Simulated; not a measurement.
## The vacancy V_S in Li2S (Fm-3m) at charge +1

Wanted: the geometry of V_S at charge +1 in Li2S (Fm-3m), and the states that it brings. We take a cell of 384 host atoms with 1 S taken out.

Main program and level: unnamed code; plane-wave PAW DFT, r2SCAN; relaxation and single points of a defect supercell at fixed charge in a uniform background.

## 1. Set-up

The cell holds 383 atoms: 256 Li and 127 S. Cell: a = 19.713 Å, b = 19.713 Å, c = 19.713 Å, α = 109.5°, β = 109.5°, γ = 109.5°. It derives from Li2S (space group Fm-3m). Nearest the centre at fractional (0.500, 0.500, 0.500): Li16 at 2.46 Å, Li260 at 2.46 Å, Li173 at 2.46 Å, Li358 at 2.46 Å, Li338 at 2.46 Å, Li337 at 2.46 Å, Li305 at 2.46 Å, Li341 at 2.46 Å. The cell carries charge +1.

The host's dielectric constants go in as inputs: 3.95 for the electrons alone, 7.68 with the ions, computed on the host (DFPT, PBEsol).

The cell's shortest repeat is 19.7 Å.

The run is spin-polarised, with the moment locked to 1 μB.

## 2. The atoms on their starting sites, r2SCAN

The cell holds 1 electron fewer than the neutral one, with a uniform background that keeps it neutral on the whole. The electron count is odd, so at least one spin is unpaired; this run locks the moment at 1 μB.

Contents of qp1_M1.ideal/input.yaml:

```yaml
crystal:
  lattice:
    - [-5.69054241, 5.69054241, 5.69054241]
    - [5.69054241, -5.69054241, 5.69054241]
    - [5.69054241, 5.69054241, -5.69054241]
  atoms:
    - { symbol: Li, position: [0.0, 0.0, 0.25] }
    - { symbol: Li, position: [0.0, 0.25, 0.0] }
    - { symbol: Li, position: [0.0, 0.5, 0.75] }
    - { symbol: Li, position: [0.0, 0.75, 0.5] }
    - { symbol: Li, position: [0.25, 0.0, 0.0] }
    - { symbol: Li, position: [0.25, 0.25, 0.75] }
    - { symbol: Li, position: [0.25, 0.5, 0.5] }
    - { symbol: Li, position: [0.25, 0.75, 0.25] }
    - { symbol: Li, position: [0.5, 0.0, 0.75] }
    - { symbol: Li, position: [0.5, 0.25, 0.5] }
    - { symbol: Li, position: [0.5, 0.5, 0.25] }
    - { symbol: Li, position: [0.5, 0.75, 0.0] }
    - { symbol: Li, position: [0.75, 0.0, 0.5] }
    - { symbol: Li, position: [0.75, 0.25, 0.25] }
    - { symbol: Li, position: [0.75, 0.5, 0.0] }
    - { symbol: Li, position: [0.75, 0.75, 0.75] }
    - { symbol: Li, position: [0.0, 0.0, 0.75] }
    - { symbol: Li, position: [0.0, 0.25, 0.5] }
    - { symbol: Li, position: [0.0, 0.5, 0.25] }
    - { symbol: Li, position: [0.0, 0.75, 0.0] }
    - { symbol: Li, position: [0.25, 0.0, 0.5] }
    - { symbol: Li, position: [0.25, 0.25, 0.25] }
    - { symbol: Li, position: [0.25, 0.5, 0.0] }
    - { symbol: Li, position: [0.25, 0.75, 0.75] }
    - { symbol: Li, position: [0.5, 0.0, 0.25] }
    - { symbol: Li, position: [0.5, 0.25, 0.0] }
    - { symbol: Li, position: [0.5, 0.5, 0.75] }
    - { symbol: Li, position: [0.5, 0.75, 0.5] }
    - { symbol: Li, position: [0.75, 0.0, 0.0] }
    - { symbol: Li, position: [0.75, 0.25, 0.75] }
    - { symbol: Li, position: [0.75, 0.5, 0.5] }
    - { symbol: Li, position: [0.75, 0.75, 0.25] }
    - { symbol: S, position: [0.0, 0.0, 0.0] }
    - { symbol: S, position: [0.0, 0.25, 0.75] }
    - { symbol: S, position: [0.0, 0.5, 0.5] }
    - { symbol: S, position: [0.0, 0.75, 0.25] }
    - { symbol: S, position: [0.25, 0.0, 0.75] }
    - { symbol: S, position: [0.25, 0.25, 0.5] }
    - { symbol: S, position: [0.25, 0.5, 0.25] }
    - { symbol: S, position: [0.25, 0.75, 0.0] }
    - { symbol: S, position: [0.5, 0.0, 0.5] }
    - { symbol: S, position: [0.5, 0.25, 0.25] }
    - { symbol: S, position: [0.5, 0.5, 0.0] }
    - { symbol: S, position: [0.5, 0.75, 0.75] }
    - { symbol: S, position: [0.75, 0.0, 0.25] }
    - { symbol: S, position: [0.75, 0.25, 0.0] }
    - { symbol: S, position: [0.75, 0.5, 0.75] }
    - { symbol: S, position: [0.75, 0.75, 0.5] }
  supercell: [2, 2, 2]
  defects: [{ vacancy: 368 }]
total_charge: 1
basis:
  ecutwfc: 500
  xc_grid: 2
hamiltonian:
  xc: r2scan
kpoints:
  mp_grid: { grid: [1, 1, 1] }
magnetization:
  spin_polarized: true
  initial_magnetization: 1
  spin_locking: { lock_magnetization: hard }
scf:
  occupations: { method: fermi_dirac, width: 0.01 }
  max_iter: 80
output:
  forces: true
  charged_corrections:
    epsilon: 3.95
    static_epsilon: 7.68
    defect_position: [0.5, 0.5, 0.5]
  eigenvalues: true
checkpoint:
  write: "../qp1_M1.ideal.run"
  compress: false
  write_wavefunctions: false
  write_every: 100000
```

On the command line:

```console
dft run input.yaml --threads 32 --pin off --max-ram 84787MiB --backend cuda --events-out ev --progress --plain --runs-dir out --max-vram 78GiB
```

Numbers of over 12 decimals in the logs are rounded to 6 here.

The log of the run:

```text
[... repeated set-up lines and file paths are left out, and long positions are rounded to six places ...]
Warning: This run holds its total moment fixed (magnetization.spin_locking.lock_magnetization: hard) and mixes its density by anderson or broyden (scf.mixing.algorithm, typed or taken by auto). [...]
Engine: dft, aarch64-unknown-linux-gnu
Pseudopotentials: kind: paw
Pseudopotential: Li, paw, valence charge 3, recommended cutoff 500 eV (meta_gga), Li.paw
Pseudopotential: S, paw, valence charge 6, recommended cutoff 500 eV (meta_gga), S.paw
Functional definition: r2SCAN
  parameter k0 = 0.174
  parameter k1 = 0.065
  parameter a1 = 4.9479
  exchange = r2scan_x(k0 = k0, k1 = k1, a1 = a1)
  correlation = r2scan_c
device memory: the entry about to start is reckoned to put 39.6 GiB on a device that reports 173.7 GiB free (of which the cap on the GPU budget leaves the run 78.0 GiB)
GPU FFT provider: cuFFT
GPU libraries: cuBLAS 13.8.1, cuFFT 12.4.0, cuSOLVER 12.3.2
GPU matrix products: emulated (plane waves: as basis.precision tells), large ones in fixed point in workspaces of 1.00 GiB
Crystal: 383 atoms, lattice volume = 5896.726 Å³
Basis set: ecut = 500 eV, 149909 PW (Γ), exchange–correlation on 288×288×288 points (8 copies of the dense FFT grid, shifted against one another)
Bands: 1148, of which v1, the nominal top of the filled ones, is band 765 counted from 1 (764 counted from 0)
Symmetry: 48 space group operations
Space group: Im-3m (ITA 229), of the structure as read, at distance tolerance 1.8e-4 Å
Magnetic group: BNS 229.140 (UNI 1642), of the structure as read, at distance tolerance 1.8e-4 Å
k-points: 1
Non-local potential: Li, projectors of the file, l = 0: 3, l = 1: 2, l = 2: 1
Non-local potential: S, projectors of the file, l = 0: 2, l = 1: 2, l = 2: 2
PAW form: soft (Blöchl's): semilocal exchange-correlation on the pseudo side does not see the compensation charge
PAW frozen core: S, regenerated for the run's functional (the file was generated under x = pbe(κ = 0.804, μ = 0.219515), c = pbe(β = 0.066725))
PAW one-centre angular grid: Li, 302 points (default); XC on 327 of its mesh's 2665 points in the sphere
PAW one-centre angular grid: S, 302 points (default); XC on 160 Gauss nodes
Initial density: superposition of atomic densities (chi_scale 0.1, normalization cell, long waves kept (reshape's long-wave potential 0.21 eV rms))
Starting moments: Σ|m| = 1 μB on 383 of 383 sites
Initial wavefunctions: pseudopotential atomic-orbital guess
GPU buffer pool allocated for 2985984 grid points (all kernels)
GPU transforms: local potential and band sums: pruned to the plane-wave sphere, on 144×144×144
Functional: x = r2scan, c = r2scan; τ floored in thin density (d = 2e-4 eV/Å³)
iter 1 solved again at ethr=2.66e-3 eV; its pass at ethr=3.10e-3 eV (dr2=4.06e1 eV) is discarded
SCF iter   1: F=—  HF=-168095.085080 eV  |Δ(HF+E_count)|=         —  Δρ=1.38e-2 (↑1.34e-2 ↓1.38e-2)  dr2=4.06e1  dr2_τ=3.03e-1  dr2_m=3.36e-2  M=1.000 μB ∫|m|=1.019 μB  Hψ=42402
preconditioner: auto → Resta (q_TF=auto, 2.179 Å⁻¹)  ε∞=3.0  [insulator: Δε(μ)=1.286 eV  Ē_g=11.039 eV  σ=0.010 eV  W_gap=1.00  n_scr=1054 (ndim 8)  ℏωp=15.4 eV  f_vac=0.000  D(μ)=0.00/eV (n_scr^D=0)  ε∞_Penn≈3.0]
spin=Collinear: Resta preconditioning applied to the charge; magnetization (m = ρ↑ − ρ↓) channel mixes plain (no charge-response kernel on spin).
SCF iter   2: F=—  HF=-168118.574620 eV  |Δ(HF+E_count)|=    2.35e1  Δρ=1.03e-2 (↑1.03e-2 ↓1.02e-2)  dr2=2.53e1  dr2_τ=1.19e-1  dr2_m=4.46e-4  M=1.000 μB ∫|m|=1.133 μB  Hψ=3025  κ⁻¹=1.0e0(r=1)
SCF iter   3: F=—  HF=-168131.113674 eV  |Δ(HF+E_count)|=    1.25e1  Δρ=1.93e-3 (↑1.93e-3 ↓1.82e-3)  dr2=9.52e-1  dr2_τ=8.12e-3  dr2_m=5.73e-3  M=1.000 μB ∫|m|=1.255 μB  Hψ=2867  κ⁻¹=1.9e-2(r=2)
SCF iter   4: F=—  HF=-168131.616236 eV  |Δ(HF+E_count)|=   5.03e-1  Δρ=1.57e-3 (↑1.49e-3 ↓1.57e-3)  dr2=3.72e-1  dr2_τ=3.98e-3  dr2_m=5.14e-4  M=1.000 μB ∫|m|=1.116 μB  Hψ=2710  κ⁻¹=2.9e-3(r=3)
SCF iter   5: F=—  HF=-168131.733786 eV  |Δ(HF+E_count)|=   1.18e-1  Δρ=5.26e-4 (↑5.26e-4 ↓3.99e-4)  dr2=3.30e-2  dr2_τ=4.90e-4  dr2_m=2.10e-3  M=1.000 μB ∫|m|=1.141 μB  Hψ=2458  κ⁻¹=9.7e-4(r=4)
SCF iter   6: F=—  HF=-168131.759958 eV  |Δ(HF+E_count)|=   2.62e-2  Δρ=2.37e-4 (↑2.21e-4 ↓2.37e-4)  dr2=1.04e-2  dr2_τ=1.02e-4  dr2_m=2.97e-5  M=1.000 μB ∫|m|=1.092 μB  Hψ=3102  κ⁻¹=1.6e-4(r=5)
SCF iter   7: F=—  HF=-168131.762461 eV  |Δ(HF+E_count)|=   2.50e-3  Δρ=8.59e-5 (↑8.59e-5 ↓8.13e-5)  dr2=1.17e-3  dr2_τ=1.21e-5  dr2_m=2.29e-5  M=1.000 μB ∫|m|=1.087 μB  Hψ=2996  κ⁻¹=5.4e-5(r=6)
SCF iter   8: F=—  HF=-168131.763554 eV  |Δ(HF+E_count)|=   1.09e-3  Δρ=4.89e-5 (↑4.89e-5 ↓4.71e-5)  dr2=2.86e-4  dr2_τ=3.87e-6  dr2_m=1.19e-6  M=1.000 μB ∫|m|=1.072 μB  Hψ=3075  κ⁻¹=3.5e-6(r=7)
SCF iter   9: F=—  HF=-168131.763783 eV  |Δ(HF+E_count)|=   2.29e-4  Δρ=1.95e-5 (↑1.88e-5 ↓1.95e-5)  dr2=6.04e-5  dr2_τ=6.76e-7  dr2_m=1.13e-6  M=1.000 μB ∫|m|=1.068 μB  Hψ=2822  κ⁻¹=1.1e-6(r=8)
SCF iter  10: F=—  HF=-168131.768686 eV  |Δ(HF+E_count)|=   4.90e-3  Δρ=5.27e-6 (↑5.27e-6 ↓5.04e-6)  dr2=6.44e-6  dr2_τ=6.06e-8  dr2_m=2.40e-7  M=1.000 μB ∫|m|=1.066 μB  Hψ=3200  κ⁻¹=2.5e-7(r=8)
SCF iter  11: F=—  HF=-168131.768687 eV  |Δ(HF+E_count)|=   9.17e-7  Δρ=2.67e-6 (↑2.67e-6 ↓2.64e-6)  dr2=1.02e-6  dr2_τ=1.57e-8  dr2_m=3.87e-8  M=1.000 μB ∫|m|=1.067 μB  Hψ=3208  κ⁻¹=2.7e-6(r=8)
SCF iter  12: F=—  HF=-168131.768687 eV  |Δ(HF+E_count)|=   6.55e-7  Δρ=1.56e-6 (↑1.53e-6 ↓1.56e-6)  dr2=1.95e-7  dr2_τ=4.91e-9  dr2_m=4.67e-9  M=1.000 μB ∫|m|=1.066 μB  Hψ=3209  κ⁻¹=7.0e-7(r=8)
SCF iter  13: F=—  HF=-168131.768687 eV  |Δ(HF+E_count)|=   1.61e-8  Δρ=1.03e-6 (↑1.01e-6 ↓1.03e-6)  dr2=8.81e-8  dr2_τ=1.89e-9  dr2_m=9.02e-10  M=1.000 μB ∫|m|=1.066 μB  Hψ=19209  κ⁻¹=1.7e-6(r=8)
SCF iter  14: F=-168131.768687 eV  HF=-168131.768687 eV  |Δ(HF+E_count)|=   6.66e-8  Δρ=2.75e-7 (↑2.75e-7 ↓2.56e-7)  dr2=6.79e-9  dr2_τ=1.60e-10  dr2_m=5.50e-10  M=1.000 μB ∫|m|=1.066 μB  Hψ=6160
SCF 1 converged in 14 iterations: F = -168131.768687 eV  dr2 = 6.79e-9
  greatest PAW one-centre occupation: 0.999 electrons in one spin orbital (limit 2), on the Li atom at site 108 (counted from 0), in its partial waves of l = 0
this state was not tested for a lower state beside it, because the mixer in use, unlike msr1, does not test its closes by its own steps (another_mixer; see scf.mixing.algorithm and scf.lower_state_search)
SCF converged after 14 iterations
Magnetization: 1.0000 μB (765.0000 up, 764.0000 down)
Absolute magnetization: 1.0660 μB (∫|ρ↑−ρ↓|, with the PAW one-centre terms)
Spin contamination: 0.0023 ħ² per cell (⟨S²⟩ above its minimum at these occupations)
Per-site moments (μB) at R_I (Å): [(6.400724267683538e-6, 1.016432), (6.4007242676875015e-6, 1.016432), (-2.330307439359663e-6, 1.016432), [... 6 left out ...]
Free energy (F): -168131.768687 eV
Harris-Foulkes:  -168131.768687 eV  (|F-HF|=7.36e-9)
Internal energy: -168131.768687 eV  (E = F + TS)
E sigma→0 (E₀):  -168131.768687 eV
Fermi energy:    3.037255 (↑ 3.984030, ↓ 2.946345) eV
--- Per-component energies (eV) ---
  E_band       = -23961.544720
  E_kinetic    = 19438.345694
  E_local      = -47369.568120  (includes V_loc(G=0)·N_el)
  E_nonlocal   = -4941.364841
  E_hartree    = 14481.932785
  E_xc         = -14544.189617
  E_vxc        = -16122.134954  (∫ρ·V_xc dr)
  E_paw        = -83009.010626  (= ΣΔE_a)
  E_vpaw       = -4741.234892  (= ΣTr[D̂ρ^β])
  E_aug_tail   = -0.026421  (compensation charges beyond the density's cutoff)
  E_vtau       = 810.569291  (kinetic-family band-sum trace: ∫τ·v_τ [+ j·A + Jᵃ·Aᵃ] dr)
  E_ewald      = -52173.947163
  E_core_change = -13.940377  (= ΣΔE_core)
  E_smearing   = -0.000000  (= −TS)
  E_closure    = -0.000000  (closes the sum)
  E_deformation_potential = 12.101626  (in the stress; not in F)
  Σ components = -168131.768687   (vs F -168131.768687, Δ=0.00e0)
--- Forces (eV/Å), atoms counted from 1 ---
  atom   1  Li    -0.01245557    -0.01245557    -0.02013347
  atom   2  Li    -0.01245557    -0.02013347    -0.01245557
  [... 4 atoms left out ...]
  [... 377 more lines of this table ...]
  max |Σ_I F_I| component: 1.94e-16 eV/Å
--- Charged-cell corrections in eV (Makov–Payne, q = +1.000 e, ε = 3.950 of the electrons, 7.680 with the ions) ---
  F (periodic)     = -168131.768687  (uncorrected; the corrections below are reported, never added to it)
  E_corr1          = +0.291421  (monopole, q²α_M/2εL)
  F Makov-Payne    = n/a  (the rows are of the electrons' constant alone; dft place-levels tells what screens the charge)
  no potential alignment in this run, which stands beside a crystal: run the host's input off dft write-host-input, and read the two finished runs by dft place-levels (neither reads a slab, a wire or a sheet, whose cell leaves a vacuum)
--- Band table (eV) ---
  k-point 0 ↑: bands = ["-44.4669", "-44.4597", "-44.4597", "-44.4597", "-44.4527", "-44.4527", "-44.4527", "-44.4459", "-43.5926", [... rest cut ...]
  k-point 0 ↓: bands = ["-44.4509", "-44.4439", "-44.4439", "-44.4439", "-44.4371", "-44.4371", "-44.4371", "-44.4305", "-43.5926", [... rest cut ...]
```

It took 14 s on 1 × NVIDIA GB200 with 32 threads of Arm Neoverse V2, shared host; peak memory 3.4 GiB; 35 s of CPU time.

Reading the cycles: dr2 is the Hartree energy of the density residual (eV), the measure of convergence; HF is the Harris–Foulkes estimate of the energy, which meets the free energy F at convergence.

The largest moments in the atoms' spheres: Li337 0.02, Li305 0.02, Li358 0.02, Li16 0.02, Li173 0.02, Li338 0.02 μB.

## 3. Geometry

Each atom starts 0.05 Å or so off its site in a random direction: a symmetric start keeps its symmetry, and would miss off-centre moves and Jahn–Teller distortions.

qp1_M1.relax/input.yaml, as its differences from qp1_M1.ideal/input.yaml of step 2:

```diff
@@ -69,3 +69,3 @@
 scf:
-  occupations: { method: fermi_dirac, width: 0.01 }
+  occupations: { method: fixed }
   max_iter: 80
@@ -77,7 +77,10 @@
     defect_position: [0.5, 0.5, 0.5]
-  eigenvalues: true
+relax:
+  f_tol: 0.02
+  max_steps: 60
+  random_displacement: { amplitude: 0.05, seed: 18 }
 checkpoint:
-  write: "../qp1_M1.ideal.run"
+  write: "../qp1_M1.relax.run"
   compress: false
-  write_wavefunctions: false
+  write_wavefunctions: true
   write_every: 100000
```

The log of the run:

```text
[...]
GPU FFT provider: cuFFT
GPU libraries: cuBLAS 13.8.1, cuFFT 12.4.0, cuSOLVER 12.3.2
[...]
Crystal: 383 atoms, lattice volume = 5896.726 Å³
Basis set: ecut = 500 eV, 149909 PW (Γ), exchange–correlation on 288×288×288 points (8 copies of the dense FFT grid, shifted against one another)
Bands: 1148, of which v1, the nominal top of the filled ones, is band 765 counted from 1 (764 counted from 0)
Symmetry: 1 space group operations
k-points: 1
[...]
Starting moments: Σ|m| = 1 μB on 383 of 383 sites
[...]
GPU buffer pool allocated for 2985984 grid points (all kernels)
[...]
SCF iter  11: F=-168129.679960 eV  HF=-168129.679960 eV  |Δ(HF+E_count)|=   5.46e-7  Δρ=3.46e-6 (↑3.46e-6 ↓2.98e-6)  dr2=2.03e-6  dr2_τ=2.34e-8  dr2_m=5.94e-8  M=1.000 μB ∫|m|=1.068 μB  Hψ=4853
SCF 1 converged in 11 iterations: F = -168129.679960 eV  dr2 = 2.03e-6
[...]
relax step   1: F+E_penalty+E_count = -168129.67996005 eV  Δ(F+E_penalty+E_count) = +0.000e0 eV  max|allowed force component| = 6.513e-1 eV/Å  Δτ_max = 0.0000 Å  (11 SCF iters, dr2 threshold 1.00e-5 eV, accepted)
[...]
relax step   2: F+E_penalty+E_count = -168131.97785760 eV  Δ(F+E_penalty+E_count) = -2.298e0 eV  max|allowed force component| = 1.867e-1 eV/Å  Δτ_max = 0.1948 Å  (8 SCF iters, dr2 threshold 2.65e-5 eV, accepted)
relax step   3: F+E_penalty+E_count = -168132.37125554 eV  Δ(F+E_penalty+E_count) = -3.934e-1 eV  max|allowed force component| = 8.507e-3 eV/Å  Δτ_max = 0.0636 Å  (9 SCF iters, dr2 threshold 2.18e-6 eV, accepted)
[...]
relax step   4: F+E_penalty+E_count = -168132.37125557 eV  Δ(F+E_penalty+E_count) = -3.242e-8 eV  max|allowed force component| = 8.507e-3 eV/Å  Δτ_max = 0.0000 Å  (2 SCF iters, accepted)
NSCF: frozen V_eff on 1 k-points
the band table was solved once a step of the walk had ended and its energy, with any forces and stress, was formed, with the checks that follow a solve (12375 applications of the Hamiltonian). They found nothing against the state; [...]
[...]
SCF iter   2: F=-168132.371256 eV  HF=-168132.371256 eV  |Δ(HF+E_count)|=   2.37e-8  Δρ=4.22e-7 (↑4.21e-7 ↓4.22e-7)  dr2=3.45e-8  dr2_τ=1.84e-10  dr2_m=1.91e-11  M=1.000 μB ∫|m|=1.058 μB  Hψ=4412
SCF 5 converged in 2 iterations: F = -168132.371256 eV  dr2 = 3.45e-8
[...]
SCF converged after 2 iterations
Stability not checked: this state was not tested for a lower state beside it, because the mixer in use, unlike msr1, does not test its closes by its own steps (another_mixer; see scf.mixing.algorithm and scf.lower_state_search)
Magnetization: 1.0000 μB (765.0000 up, 764.0000 down)
Absolute magnetization: 1.0575 μB (∫|ρ↑−ρ↓|, with the PAW one-centre terms)
[...]
Per-site moments (μB) at R_I (Å): [(4.301535750734421e-6, 1.015097), (4.3053415323256075e-6, 1.015078), (-2.75830048769092e-6, 1.015113), [... 6 left out ...]
Free energy (F): -168132.371256 eV
[...]
Internal energy: -168132.371256 eV  (E = F + TS)
E sigma→0 (E₀):  -168132.371256 eV
Fermi energy:    3.613942 (↑ 3.613942, ↓ 2.077277) eV
[...]
--- Forces (eV/Å), atoms counted from 1 ---
  atom   1  Li    -0.00254851    -0.00006321     0.00191093
  atom   2  Li    -0.00140318     0.00380213    -0.00043901
  [... 4 atoms left out ...]
  [... 377 more lines of this table ...]
  max |Σ_I F_I| component: 1.01e-2 eV/Å
--- Charged-cell corrections in eV (Makov–Payne, q = +1.000 e, ε = 7.680) ---
[...]
E_corr1          = +0.149885  (monopole, q²α_M/2εL)
  F Makov-Payne    = -168132.221371  (F + E_corr1; no measured alignment; for a localised charge, not one spread in a band: unchecked)
[...]
--- Band table (eV) ---
[...]
--- Relaxed structure (4 steps of the walk, 4 accepted, 0 SCFs on fresh bases) ---
  F+E_penalty+E_count = -168132.37125557 eV   max|allowed force component| = 8.507e-3 eV/Å
  atoms:
    - { symbol: Li, position: [-0.000228, -0.000190, 0.124743] }
    - { symbol: Li, position: [-0.000305, 0.124855, -0.000515] }
    [... 4 atoms left out ...]
  [... 377 more lines of this table ...]
```

It took 34 s on 1 × NVIDIA GB200 with 32 threads; peak memory 12 GiB; 2 min of CPU time.

Relaxation path:

| step | energy less that of the first step (eV) | largest force component (eV/Å) |
| --- | --- | --- |
| 1 | 0.0000 | 0.6513 |
| 2 | -2.2979 | 0.1867 |
| 3 | -2.6913 | 0.0085 |
| 4 | -2.6913 | 0.0085 |

The atoms that moved most (Å, from the sites as typed, ahead of the random displacement, the mean shift of all atoms taken out):

| atom | dx | dy | dz | length |
| --- | --- | --- | --- | --- |
| Li338 | 0.108 | -0.110 | 0.106 | 0.188 |
| Li341 | -0.106 | 0.108 | 0.109 | 0.187 |
| Li173 | 0.109 | -0.106 | -0.106 | 0.185 |
| Li337 | 0.107 | 0.107 | -0.104 | 0.183 |
| Li358 | 0.106 | 0.104 | 0.106 | 0.182 |
| Li260 | -0.105 | 0.106 | -0.105 | 0.182 |
| Li16 | -0.104 | -0.104 | -0.105 | 0.181 |
| Li305 | -0.102 | -0.103 | 0.105 | 0.179 |

The largest force component ends at 0.0085 eV/Å, within the tolerance of 0.02 eV/Å. The energy fell by 2.69 eV, counted from the randomly displaced start.

Neighbours of the ideal centre at the end:

| atom | distance (Å) |
| --- | --- |
| Li337 | 2.643 |
| Li358 | 2.644 |
| Li260 | 2.645 |
| Li305 | 2.646 |
| Li16 | 2.647 |
| Li173 | 2.649 |
| Li341 | 2.651 |
| Li338 | 2.653 |

[end of part 1 of 2]

[Logs are printed without paths, hosts, clocks, repeated set-up lines and the standing remarks that a program may print on its own settings, such as how far it seeks lower states.]

[Hosts, paths, dates, database ids (printed as entryN), source tags and the programs' standing remarks are cut or masked in the printed files.]

[A defect's name tells the site on which it was built; relaxed atoms can leave that site.]

[For some hosts the program warned that the k-mesh of the response run may be too coarse for force constants and the static dielectric constant; such warnings are not shown here.]
